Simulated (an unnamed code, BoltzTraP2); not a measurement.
**NaI: band edges, effective masses and transport**

Aim: where do the bands of NaI have their extrema, how heavy are electrons and holes, and what Seebeck coefficient follows?

Calculated with the unnamed code; DFT LDA, scalar-relativistic, plane waves, PAW.

Most raw output is cut from this account.

## (1) Set-up

Symmetry: I4_1/amd, No. 141, tetragonal system. Conventional cell: a = 4.429 Å, b = 4.429 Å, c = 16.728 Å, α = 90.00°, β = 90.00°, γ = 90.00°. Nearest to Na lie 4 I at 3.13 Å. I has 4 Na at 3.13 Å nearest. Farther neighbours and most contacts between anions are not listed.

## (2) A first look on a coarse mesh

A coarse mesh with broad smearing shows cheaply whether there is a gap and how far the cell is from rest. The later settings follow from it.

Input file input.yaml:

```yaml
crystal:
  lattice:
    - [-2.214514, 2.214514, 8.363772]
    - [2.214514, -2.214514, 8.363772]
    - [2.214514, 2.214514, -8.363772]
  atoms:
    - { symbol: Na, position: [0.25, 0.75, 0.5] }
    - { symbol: Na, position: [0.5, 0.5, 0.0] }
    - { symbol: I, position: [0.75, 0.25, 0.5] }
    - { symbol: I, position: [0.0, 0.0, 0.0] }
kpoints:
  mp_grid: { grid: [6, 6, 6] }
hamiltonian:
  xc: lda
scf:
  occupations: { method: gaussian, width: 0.1 }
output:
  forces: true
  stress: true
  eigenvalues: true
```

Command:

```sh
$ dft run input.yaml --threads 2 --pin off --max-ram 5120MiB --backend cpu --events-out ev --progress --plain --runs-dir out
```

Elapsed: 2.6 s, on 2 threads of Intel Xeon 6975P-C (Granite Rapids), shared host; peak memory 0.49 GiB; 4.3 s of CPU time.

This step gave:

```
free energy                         : -17649.3129 eV
pressure                            : -1.391 GPa
energy per atom                     : -4412.3282 eV
volume per atom                     : 41.02 Å³
VBM k                               : 0, 0, 0.1667
CBM k                               : 0, 0, 0
gap on the ground-state mesh        : 2.796 eV
direct gap on the ground-state mesh : 2.837 eV
```

The cell starts stretched (-1.4 GPa), and the mesh shows a gap of 2.80 eV.

## (3) Relaxing the structure, k-mesh 8×8×8

Gaps and masses hang on the geometry, which is therefore relaxed at this level first.

input.yaml, the sections that differ from step 2:

```yaml
kpoints:
  mp_grid: { grid: [8, 8, 8] }
scf:
  occupations: { method: gaussian, width: 0.02 }
output:
  forces: true
  stress: true
  eigenvalues: true
  write_density: true
  write_potential: true
  elf: true
  volumetric_format: npy
relax:
  adjacent_minimum: "off"
  f_tol: 0.005
  max_steps: 80
  cell: { stress_tol: 0.05 }
# crystal, hamiltonian: as in step 2
```

Run time: 28 s. Hardware: 2 threads; peak memory 0.63 GiB; 55 s of CPU time.

Step by step:

```tsv
step	energy less that of the first step (eV)	largest force component (eV/Å)	pressure (GPa)	volume (Å³)
1	0.0000	0.0000	-1.39	164.07
2	-0.0662	0.0000	-0.85	154.43
3	-0.1101	0.0000	0.11	140.66
4	-0.1220	0.0000	0.30	135.59
5	-0.1306	0.0000	0.01	134.19
6	-0.1308	0.0000	0.01	133.71
7*	-0.1282	0.0000	0.00	133.71
```

Relaxation steps marked * repeat the geometry before them on a plane-wave basis chosen anew for their cell, so energy and pressure can jump there.

Forces are held to the 16 operations that the run works with; a distortion that breaks them can't arise in this run.

```tsv
cell as run	before	after	change
a (Å)	8.931	7.841	-12.2 %
b (Å)	8.931	7.841	-12.2 %
c (Å)	8.931	7.841	-12.2 %
α (°)	151.29	148.16	-2.1 %
β (°)	151.29	148.16	-2.1 %
γ (°)	41.06	45.64	+11.2 %
volume (Å³/atom)	41.02	33.43	-18.5 %
```

Final coordinates:

```xyz
4
Lattice="-2.1506 2.1506 7.2274 2.1506 -2.1506 7.2274 2.1506 2.1506 -7.2274" Properties=species:S:1:pos:R:3 pbc="T T T"
Na    2.1506    0.0000    3.6137
Na    0.0000    0.0000    7.2274
I     0.0000    2.1506    3.6137
I     0.0000    0.0000    0.0000
```

Numbers from this step:

| Item | Value |
| --- | --- |
| free energy | -17649.4415 eV |
| pressure | 0.004858 GPa |
| energy per atom | -4412.3604 eV |
| volume per atom | 33.43 Å³ |
| VBM k | 0, 0, 0.125 |
| gap on the ground-state mesh | 2.494 eV |
| direct gap on the ground-state mesh | 2.524 eV |

ELF in the ab plane of the cell as run, not the conventional one, at fractional z = 0.000, with atoms of Na and I within 0.2 Å of it. It is the smooth field of the valence electrons, not physical close to the nuclei.

Values, 12 rows by 16 columns, each cell a mean:
```
0.32 0.35 0.65 0.71 0.30 0.08 0.33 0.61 0.66 0.62 0.42 0.12 0.11 0.53 0.71 0.50
0.65 0.57 0.63 0.74 0.66 0.21 0.07 0.29 0.50 0.51 0.39 0.18 0.05 0.08 0.42 0.70
0.54 0.72 0.74 0.76 0.64 0.31 0.07 0.04 0.15 0.22 0.18 0.11 0.06 0.05 0.05 0.21
0.09 0.24 0.48 0.54 0.25 0.07 0.06 0.02 0.02 0.04 0.06 0.07 0.11 0.19 0.23 0.15
0.40 0.16 0.07 0.12 0.05 0.13 0.46 0.42 0.19 0.01 0.02 0.06 0.18 0.38 0.52 0.54
0.65 0.55 0.28 0.07 0.02 0.05 0.49 0.44 0.46 0.34 0.02 0.02 0.12 0.39 0.60 0.66
0.65 0.63 0.49 0.23 0.06 0.01 0.10 0.46 0.45 0.57 0.22 0.01 0.04 0.12 0.38 0.60
0.41 0.48 0.39 0.22 0.08 0.03 0.01 0.03 0.22 0.36 0.20 0.04 0.17 0.15 0.08 0.21
0.08 0.14 0.15 0.10 0.07 0.07 0.07 0.04 0.02 0.03 0.08 0.25 0.56 0.65 0.48 0.20
0.47 0.14 0.04 0.05 0.10 0.20 0.29 0.27 0.12 0.04 0.22 0.60 0.76 0.73 0.72 0.70
0.67 0.66 0.27 0.05 0.11 0.34 0.53 0.58 0.48 0.18 0.08 0.44 0.75 0.66 0.53 0.52
0.38 0.60 0.70 0.33 0.07 0.26 0.56 0.66 0.66 0.52 0.18 0.11 0.53 0.72 0.51 0.27
```
Columns run along a (7.8 Å), rows up along b (7.8 Å). Atoms in or near the plane, at fractional coordinates: Na at (0.50, 0.50), I at (0.00, 0.00).

Valence density in the ab plane of the cell as run, not the conventional one, at fractional z = 0.000, with atoms of Na and I within 0.2 Å of it. It is the smooth field of the valence electrons, not physical close to the nuclei.

Ten steps, logarithmic in the rise over the least value, from '0' (0 e/Å³) to '9' (16 e/Å³), each cell a mean:
```
9963200000111100001248
7874210000011100000124
4554310000000000000012
2333321000000000000001
1122211000000000000000
0011111000000000000000
0000000000000000000000
0000000122100000000000
0000000136520000000011
1000000048973000000011
1100000027997200000011
1110000003799510000001
1110000000378620000000
0000000000024320000000
0000000000000110000000
0000000000000000111000
0000000000000000112110
1000000000000000123322
2100000000000000123443
4210000001100000123576
8421000001110000013589
9842100001111000012479
```
Columns run along a (7.8 Å), rows up along b (7.8 Å). Atoms in or near the plane, at fractional coordinates: Na at (0.50, 0.50), I at (0.00, 0.00).

Electrostatic potential energy in the ab plane of the cell as run, not the conventional one, at fractional z = 0.000, with atoms of Na and I within 0.2 Å of it. With pseudopotentials it is smooth inside the atoms' cores, unlike the true potential.

Values in eV, 12 rows by 16 columns, each cell a mean:
```
  5  -1 -11   5   9   9   8   7   6   6   8   9   9   7  -3  -7
 -9 -12 -14  -1   7   8   8   8   7   7   7   8   9   9   8   2
  7   3   1   3   6   7   8   8   8   8   8   8   8   9   9   9
  9   9   8   7   5   4   4   5   7   8   8   8   8   8   8   8
  8   8   8   8   6   1 -10  -9   0   6   8   8   8   8   7   7
  6   7   8   8   7   4 -10 -17 -16  -4   5   7   8   8   7   6
  6   6   7   8   8   7   3 -10 -17 -16  -1   6   8   8   8   7
  8   7   7   8   8   8   7   5  -1  -6  -1   4   7   8   9   8
  9   9   8   8   8   8   8   8   7   6   5   5   6   7   8   9
  8   9   9   9   8   8   8   8   8   8   8   7   3  -3  -3   3
 -7   5   9   9   8   8   7   7   8   8   9   8   4 -11 -12  -9
  3 -10   3   9   9   8   7   6   6   7   8   9   8  -2 -10   8
```
Columns run along a (7.8 Å; values clipped at the 3rd and 97th percentile), rows up along b (7.8 Å). Atoms in or near the plane, at fractional coordinates: Na at (0.50, 0.50), I at (0.00, 0.00).

## (4) Relaxing the structure, k-mesh 10×10×10

This relaxation starts from the cell in which the run before ended, with a plane-wave basis chosen for that cell.

input.yaml, the sections that differ from step 3:

```yaml
crystal:
  lattice:
    - [-2.1506117062, 2.1506117062, 7.2274055274]
    - [2.1506117062, -2.1506117062, 7.2274055274]
    - [2.1506117062, 2.1506117062, -7.2274055274]
  atoms:
    - { symbol: Na, position: [0.25, 0.75, 0.5] }
    - { symbol: Na, position: [0.5, 0.5, 0.0] }
    - { symbol: I, position: [0.75, 0.25, 0.5] }
    - { symbol: I, position: [0.0, 0.0, 0.0] }
kpoints:
  mp_grid: { grid: [10, 10, 10] }
output:
  forces: true
  stress: true
  eigenvalues: true
# hamiltonian, scf, relax: as in step 3
```

Wall time 11 s (2 threads); peak memory 0.66 GiB; 21 s of CPU time.

Little changed from the start: no atom moved by 0.005 Å and no cell edge by 0.1 %.

Numbers from this step:

- pressure: 0.004688 GPa
- VBM k: 0, 0, 0.1
- gap on the ground-state mesh: 2.498 eV

For the gap on the ground-state mesh, step 3 gave 2.49 eV; this run, with k-mesh 10×10×10, gives 2.50 eV.

## (5) Tight relaxation

The runs that follow take small differences, which need a base closer to rest than an ordinary relaxation gives.

Edit input.yaml of step 4 so:

```diff
@@ -15,3 +15,3 @@
 scf:
-  occupations: { method: gaussian, width: 0.02 }
+  occupations: { method: fixed }
 output:
@@ -22,4 +22,4 @@
   adjacent_minimum: "off"
-  f_tol: 0.005
-  max_steps: 80
-  cell: { stress_tol: 0.05 }
+  f_tol: 0.001
+  max_steps: 60
+  cell: { stress_tol: 0.01 }
```

Elapsed: 11 s, on 2 threads; peak memory 0.65 GiB; 22 s of CPU time.

Little changed from the start: no atom moved by 0.005 Å and no cell edge by 0.1 %.

Numbers from this step:

```
pressure : 0.004686 GPa
```

## (6) Band mesh and path

A mesh of 16×16×16 points at fixed density shows where the extrema lie and feeds the interpolation.

input.yaml, the sections that differ from step 5:

```yaml
kpoints:
  mp_grid: { grid: [10, 10, 10] }
  band_path:
    path:
      - [[0.0, 0.0, 0.0], [0.0, 0.0, 0.5], [0.25, 0.25, 0.25], [0.0, 0.5, 0.0], [0.0, 0.0, 0.0], [0.5, 0.5, -0.5], [0.272136, 0.727864, -0.272136]]
      - [[-0.272136, 0.272136, 0.272136], [0.0, 0.0, 0.0]]
      - [[0.0, 0.0, 0.5], [-0.044272, 0.044272, 0.5]]
      - [[0.5, 0.5, -0.044272], [0.5, 0.5, -0.5]]
    npoints: 8
scf:
  occupations: { method: gaussian, width: 0.01 }
  n_extra_bands: 10
output:
  eigenvalues: true
  boltztrap: { nscf_kmesh: [16, 16, 16] }
checkpoint:
  read: start.run
  write: ck
  compress: false
  write_wavefunctions: false
  write_every: 100000
# crystal, hamiltonian: as in step 5
# relax: removed
```

Run time: 19 s. Hardware: 2 threads; peak memory 0.95 GiB; 38 s of CPU time.

The electronic bands at the labelled points (eV, zero at the Fermi level of the run; v1 is the highest filled band, c1 the lowest empty one):

```tsv
point	v4	v3	v2	v1	c1	c2	c3	c4
Γ	-2.13	-2.06	-2.06	-1.27	1.25	3.16	3.92	4.44
halfway	-3.04	-3.02	-2.75	-1.31	3.35	3.99	4.08	5.14
X	-3.51	-3.51	-1.97	-1.97	2.28	2.28	4.51	4.51
halfway	-3.50	-3.50	-1.97	-1.97	2.30	2.30	4.30	4.30
P	-3.50	-3.50	-1.97	-1.97	2.33	2.33	4.14	4.14
halfway	-2.98	-2.92	-2.38	-1.71	3.02	3.26	3.67	5.31
N	-2.80	-2.07	-1.81	-1.80	2.91	3.57	4.18	5.56
halfway	-2.98	-2.12	-1.92	-1.43	2.48	3.79	4.08	5.31
Γ	-2.13	-2.06	-2.06	-1.27	1.25	3.16	3.92	4.44
halfway	-2.28	-1.90	-1.90	-1.86	1.76	2.87	4.25	4.43
M	-2.35	-2.35	-1.81	-1.81	2.45	2.45	4.45	4.45
halfway	-2.56	-2.26	-2.25	-1.78	2.94	2.99	4.77	5.07
S	-2.80	-2.09	-1.85	-1.78	2.62	3.91	4.30	5.11
jump to S0	-2.80	-2.09	-1.85	-1.78	2.62	3.91	4.30	5.11
halfway	-3.27	-2.07	-1.95	-1.33	2.53	3.85	4.07	5.31
Γ	-2.13	-2.06	-2.06	-1.27	1.25	3.16	3.92	4.44
jump to X	-3.51	-3.51	-1.97	-1.97	2.28	2.28	4.51	4.51
halfway	-3.50	-3.50	-1.97	-1.97	2.29	2.29	4.48	4.48
R	-3.47	-3.47	-1.98	-1.98	2.34	2.34	4.42	4.42
jump to G	-3.47	-3.47	-1.98	-1.98	2.34	2.34	4.42	4.42
halfway	-2.75	-2.75	-2.18	-2.18	3.31	3.31	4.93	4.93
M	-2.35	-2.35	-1.81	-1.81	2.45	2.45	4.45	4.45
```

The path shows an indirect gap of 2.49 eV (valence top between Γ and X, conduction bottom at Γ). The least direct gap is 2.52 eV.

## (7) Search between mesh points

An extremum need not lie on a mesh point. Small steps around each candidate give slope and curvature, and a Newton step moves towards the true extremum.

input.yaml, the sections that differ from step 6:

```yaml
kpoints:
  mp_grid: { grid: [10, 10, 10] }
output:
  eigenvalues: true
  eigenstates:
    kpoints:
      - [0.0, 0.0, 0.125]
      - [-0.01630208, 0.01630208, 0.14130208]
      - [0.01630208, -0.01630208, 0.14130208]
      - [0.054785224, 0.054785224, 0.070214776]
      - [0.0, 0.0, 0.148054623]
      - [-0.023054623, 0.023054623, 0.125]
      - [0.027211692, 0.050266315, 0.097788308]
      - [-0.050266315, -0.027211692, 0.175266315]
      - [0.050266315, 0.027211692, 0.097788308]
      - [-0.027211692, -0.050266315, 0.175266315]
      - [0.01630208, -0.01630208, 0.10869792]
      - [-0.01630208, 0.01630208, 0.10869792]
      - [-0.054785224, -0.054785224, 0.179785224]
      - [0.0, 0.0, 0.101945377]
      - [0.023054623, -0.023054623, 0.125]
      - [-0.027211692, -0.050266315, 0.152211692]
      - [0.050266315, 0.027211692, 0.074733685]
      - [-0.050266315, -0.027211692, 0.152211692]
      - [0.027211692, 0.050266315, 0.074733685]
# crystal, hamiltonian, scf, checkpoint: as in step 6
```

The job ended after 6.1 s (2 threads; peak memory 0.64 GiB).

## (8) Search between mesh points

input.yaml, the sections that differ from step 7:

```yaml
output:
  eigenvalues: true
  eigenstates:
    kpoints:
      - [0.0, 0.0, 0.135078241]
      - [-0.005434027, 0.005434027, 0.140512268]
      - [0.005434027, -0.005434027, 0.140512268]
      - [0.018261741, 0.018261741, 0.1168165]
      - [0.0, 0.0, 0.142763115]
      - [-0.007684874, 0.007684874, 0.135078241]
      - [0.009070564, 0.016755438, 0.126007677]
      - [-0.016755438, -0.009070564, 0.151833679]
      - [0.016755438, 0.009070564, 0.126007677]
      - [-0.009070564, -0.016755438, 0.151833679]
      - [0.005434027, -0.005434027, 0.129644214]
      - [-0.005434027, 0.005434027, 0.129644214]
      - [-0.018261741, -0.018261741, 0.153339982]
      - [0.0, 0.0, 0.127393367]
      - [0.007684874, -0.007684874, 0.135078241]
      - [-0.009070564, -0.016755438, 0.144148805]
      - [0.016755438, 0.009070564, 0.118322803]
      - [-0.016755438, -0.009070564, 0.144148805]
      - [0.009070564, 0.016755438, 0.118322803]
# crystal, kpoints, hamiltonian, scf, checkpoint: as in step 7
```

The job ended after 6 s (2 threads; peak memory 0.64 GiB).

## (9) Effective masses

Central differences along 13 directions give the curvature at each extremum. Two step lengths are used, which the caption names.

input.yaml, the sections that differ from step 8:

```yaml
output:
  eigenvalues: true
  eigenstates:
    kpoints:
      - [0.0, 0.0, 0.0]
      - [-0.002738244, 0.002738244, 0.002738244]
      - [0.002738244, -0.002738244, 0.002738244]
      - [0.009202219, 0.009202219, -0.009202219]
      - [0.0, 0.0, 0.003872462]
      - [-0.003872462, 0.003872462, 0.0]
      - [0.00457072, 0.008443182, -0.00457072]
      - [-0.008443182, -0.00457072, 0.008443182]
      [... 98 more points cut here ...]
# crystal, kpoints, hamiltonian, scf, checkpoint: as in step 8
```

Wall time 9.3 s (2 threads); peak memory 0.64 GiB.

This step gave:

```
gap                             : 2.494 eV
least direct gap at the extrema : 2.524 eV
```

Principal masses from central differences at 0.008 and 0.03 1/Å; none where several bands meet, where no mass tensor could be fitted or where the gap at the point is too small for a parabola. Band extrema:

```tsv
band	point	k1	k2	k3	valleys in the zone	degeneracy	E - E_VBM (eV)	direct gap there (eV)	m1 (m_e)	m2 (m_e)	m3 (m_e)	DOS mass of one valley (m_e)	conductivity mass (m_e)	non-parabolicity (1/eV)
conduction	Γ	0	0	0	1	1	2.494	2.524	0.254	0.254	0.267	0.258	0.258	-
valence	Γ-X 0.27	0	0	0.1343	4	1	0	3.418	0.349	2.76	3.82	1.54	0.861	-
```

Cartesian directions of the cell. Directional masses, by row:

```tsv
band	point	branch from the edge	offset from the edge (eV)	m along 100 (m_e)	m along 010 (m_e)	m along 001 (m_e)	m along 110 (m_e)	m along 101 (m_e)	m along 011 (m_e)	m along 111 (m_e)
conduction	Γ	1	0	0.254	0.254	0.267	0.254	0.26	0.26	0.258
valence	Γ-X 0.27	1	0	3.21	3.21	0.349	3.82	0.631	0.631	0.886
```

The band alignment (eV, zero at the valence-band maximum):

```tsv
	energy (eV)
conduction Γ	2.49
valence Γ-X 0.27	0.00
```

The refined gap is 2.494 eV, 4 meV under the value on the ground-state mesh, which misses an extremum. Spin–orbit coupling is left out, and with these heavy atoms it can move the edges and change the masses.

(Continued in part 2 of 2.)

[Launcher and loader lines and one remark on files are left out of these logs.]

[Logs are printed without paths, hosts, clocks, repeated set-up lines and the standing remarks that a program may print on its own settings, such as how far it seeks lower states.]

[Hosts, paths, dates, database ids (printed as entryN), source tags and the programs' standing remarks are cut or masked in the printed files.]
